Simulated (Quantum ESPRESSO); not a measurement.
# H (I4/mmm): potentials for phonons, part 3 of 3

Wanted: the same phonon run on H (I4/mmm) at several levels.

Quantum ESPRESSO 7.5; DFT LDA, scalar-relativistic, plane waves, PseudoDojo norm-conserving pseudopotentials.

So far. Step 5 (Linear response at Γ): The acoustic modes at Γ come out as far as 0.7 cm⁻¹ from zero, where they should vanish, a small numerical error; the Born charges miss their sum rule by 4.0e-5 e, which is good. Step 6 (Modes with the sum rule): The rule moves no optical mode by more than 0.1 cm⁻¹.

**9. Linear response at Γ, LDA, JTH PAW**

Level of this step: DFT LDA, scalar-relativistic, plane waves, JTH PAW pseudopotentials (Quantum ESPRESSO).

It starts from a fresh copy of the ground state of step 8.

File ph.in:

```
phonons
&inputph
   prefix = 'x'
   outdir = './tmp'
   fildyn = 'g.dyn'
   tr2_ph = 1.0d-18
   epsil = .true.
/
0.000000000000 0.000000000000 0.000000000000
```

Started as:

```console
> OMP_NUM_THREADS=1 mpirun -n 4 ph.x -nk 4 -in ph.in > ph.out
```

The log of the run:

```text
[banners, grids, parts of the stress and lines that vanish by symmetry left out]
[banner, memory and clock lines left out]
Program PHONON v.7.5

[...]
Exchange-correlation= PW
                           (   1   4   0   0   0   0   0)
[...]
kinetic-energy cut-off    =      40.0000  Ry
     charge density cut-off    =     200.0000  Ry
     convergence threshold     =      1.0E-18
[...]
Exchange-correlation= PW
                           (   1   4   0   0   0   0   0)
[...]
q = (   0.0000000   0.0000000   0.0000000 )
     17 Sym.Ops. (with q -> -q+G )
     G cutoff =  137.8045  (   4845 G-vectors)     FFT grid: ( 24, 24, 24)
     G cutoff =  110.2436  (   3455 G-vectors)  smooth grid: ( 24, 24, 24)
     number of k points=   163
[...]
Mode symmetry, D_4h(4/mmm) point group:
[...]
Dielectric constant
[...]
End of electric fields calculation
          Dielectric constant in cartesian axis
[...]
atom    2  H     Mean Z*:        0.00058
      Ex  (        0.00058        0.00000       -0.00000 )
      Ey  (       -0.00000        0.00058       -0.00000 )
      Ez  (       -0.00000        0.00000        0.00058 )
          Effective charges Sum: Mean:        0.00116
[...]
Effective charges (d Force / dE) in cartesian axis with asr applied:
           atom    1  H     Mean Z*:        0.00000
[...]
atom    2  H     Mean Z*:       -0.00000
[...]
q = (    0.000000000   0.000000000   0.000000000 )
[...]
freq (    1) =      -0.052370 [THz] =      -1.746864 [cm-1]
     freq (    2) =      -0.052370 [THz] =      -1.746864 [cm-1]
     freq (    3) =      -0.037516 [THz] =      -1.251397 [cm-1]
     freq (    4) =       5.725639 [THz] =     190.986754 [cm-1]
     freq (    5) =       5.725639 [THz] =     190.986754 [cm-1]
     freq (    6) =     122.198130 [THz] =    4076.090869 [cm-1]
[...]
Mode symmetry, D_4h(4/mmm) point group:
     freq (   1-   2) =         -1.7  [cm-1]   --> E_u  X_5' M_5'  I
     freq (   3-   3) =         -1.3  [cm-1]   --> A_2u X_4' M_4'  I
     freq (   4-   5) =        191.0  [cm-1]   --> E_g  X_5  M_5   R
     freq (   6-   6) =       4076.1  [cm-1]   --> A_1g X_1  M_1   R
```

Wall time 13 s (4 MPI ranks of Arm Neoverse N1, shared host); 51 s of CPU time.

Read from the output:

- miss of the charge sum rule: 0.00116 e
- largest acoustic frequency at the zone centre before the sum rule: -1.75 cm⁻¹
- highest optical zone-centre mode (no LO-TO term): 4076 cm⁻¹
- lowest optical zone-centre mode: 191.0 cm⁻¹
- mean high-frequency dielectric constant: 2.034

Born charge (rows field, columns displacement), before the sum rule (e), principal values of the symmetric part by kind of site:

| atom | atoms with these values | low | middle | high | mean |
| --- | --- | --- | --- | --- | --- |
| H1 | 2 | 0.0006 | 0.0006 | 0.0006 | 0.0006 |

In full for H1:

```
0.0006 0.0000 0.0000
0.0000 0.0006 0.0000
0.0000 0.0000 0.0006
```

The acoustic modes at Γ come out as far as 1.8 cm⁻¹ from zero, where they should vanish, a small numerical error; the Born charges miss their sum rule by 0.0012 e, which is good.

**10. Modes with the sum rule, LDA, JTH PAW**

File dynmat.in:

```
&input
   fildyn = 'g.dyn'
   asr = 'crystal'
   fileig = 'dynmat.eig'
   lperm = .true.
/
```

Started as:

```console
> dynmat.x -in dynmat.in > dynmat.out
```

The log of the run:

```text
[banners, grids, parts of the stress and lines that vanish by symmetry left out]
[banner, memory and clock lines left out]
Program DYNMAT v.7.5

     Reading Dynamical Matrix from file g.dyn
     ...Force constants read
     ...epsilon and Z* read
     Acoustic Sum Rule: || Z*(ASR) - Z*(orig)|| =    1.420886E-03
     Acoustic Sum Rule: ||dyn(ASR) - dyn(orig)||=    3.600000E-07
     A direction for q was not specified:TO-LO splitting will be absent

     Polarizability (A^3 units)
     multiply by 0.743769 for Clausius-Mossotti correction
         1.071480   -0.000000    0.000000
        -0.000000    1.071480    0.000000
[...]
IR activities are in (D/A)^2/amu units

# mode   [cm-1]    [THz]      IR
    1     -0.00   -0.0000    0.0000
    2     -0.00   -0.0000    0.0000
    3      0.00    0.0000    0.0000
    4    190.99    5.7256    0.0000
    5    190.99    5.7256    0.0000
    6   4076.09  122.1981    0.0000

Electronic dielectric permittivity tensor (relative, adimensional)
[...]
... with zone-center polar mode contributions
[...]
-0.000000    1.893425   -0.000000
         0.000000   -0.000000    2.313675
```

The job ended after 0.48 s (1 thread).

Unit eigenvectors of the mass-weighted matrix after the sum rule; no LO-TO term. Modes at Γ:

| mode | frequency (cm⁻¹) | symmetry |
| --- | --- | --- |
| 1 | 0.0 | acoustic |
| 2 | 0.0 | acoustic |
| 3 | 0.0 | acoustic |
| 4 | 191.0 | Eg |
| 5 | 191.0 | Eg |
| 6 | 4076.1 | A1g |

Displacements in mode 5 (191.0 cm⁻¹), the largest set to 1:
```
H1   1.00  0.03  0.00
H2  -1.00 -0.03  0.00
```

Displacements in mode 6 (4076.1 cm⁻¹), the largest set to 1:
```
H1   0.00  0.00  1.00
H2   0.00  0.00 -1.00
```

With LDA and JTH PAW the highest optical mode lies at 4076 cm⁻¹, +0.1 % from the first level, in a cell 1.1 % smaller.

**11. All levels side by side**

Crystal sum rule. Levels:

| functional | potentials | ecutwfc (Ry) | k mesh | volume (Å³/atom) | pressure (GPa) | gap (eV) | optical mode 1 (cm⁻¹) | optical mode 2 (cm⁻¹) | optical mode 3 (cm⁻¹) | mean ε∞ | CPU time (s) |
| --- | --- | --- | --- | --- | --- | --- | --- | --- | --- | --- | --- |
| LDA | PseudoDojo norm-conserving | 74 | 12x12x12 | 7.622 | -0.03 | 7.177 | 214.8 | 214.8 | 4072 | 2.015 | 97.8 |
| LDA | JTH PAW | 40 | 12x12x12 | 7.535 | -0.28 | 7.133 | 191 | 191 | 4076 | 2.034 | 59.9 |

**12. Outcome**

| Item | Value |
| --- | --- |
| space group after relaxation | I4/mmm |
| volume per atom | 7.62 Å³ |
| gap on the k-mesh | 7.18 eV |
| highest optical zone-centre mode (no LO-TO term) | 4072 cm⁻¹ |
| lowest optical zone-centre mode | 214.8 cm⁻¹ |
| mean high-frequency dielectric constant | 2.02 |
| imaginary optical modes at the zone centre, first level (no q mesh in this session) | none |
| highest listed optical mode, LDA with PseudoDojo NC | 4072 cm⁻¹ |
| highest listed optical mode, LDA with JTH PAW | 4076 cm⁻¹ |

**Reading.** Counted from their means, the levels span 1.1 % in volume and 0.1 % in the highest listed mode, with one functional throughout. Left out of this account: PBEsol with PseudoDojo NC, since it is gradient-corrected and no frozen-mode check or second program bears its response out; Wu-Cohen GGA with GBRV ultrasoft, since it is gradient-corrected and no frozen-mode check or second program bears its response out; vdW-DF-cx with GBRV ultrasoft, since it is gradient-corrected and no frozen-mode check or second program bears its response out. What is said of the levels holds for those shown. At the LDA level the optical modes of H (I4/mmm) at the zone centre run from 215 to 4072 cm⁻¹. These are harmonic frequencies at zero temperature: anharmonic shifts and linewidths and thermal expansion are left out. The structure comes from a database and need not be the phase that is stable at ambient conditions.

[Host names and launcher messages were left out of these logs when they were recorded.]

[Logs are printed without paths, hosts, clocks, repeated set-up lines and the standing remarks that a program may print on its own settings, such as how far it seeks lower states.]

[Hosts, paths, dates, database ids (printed as entryN), source tags and the programs' standing remarks are cut or masked in the printed files.]
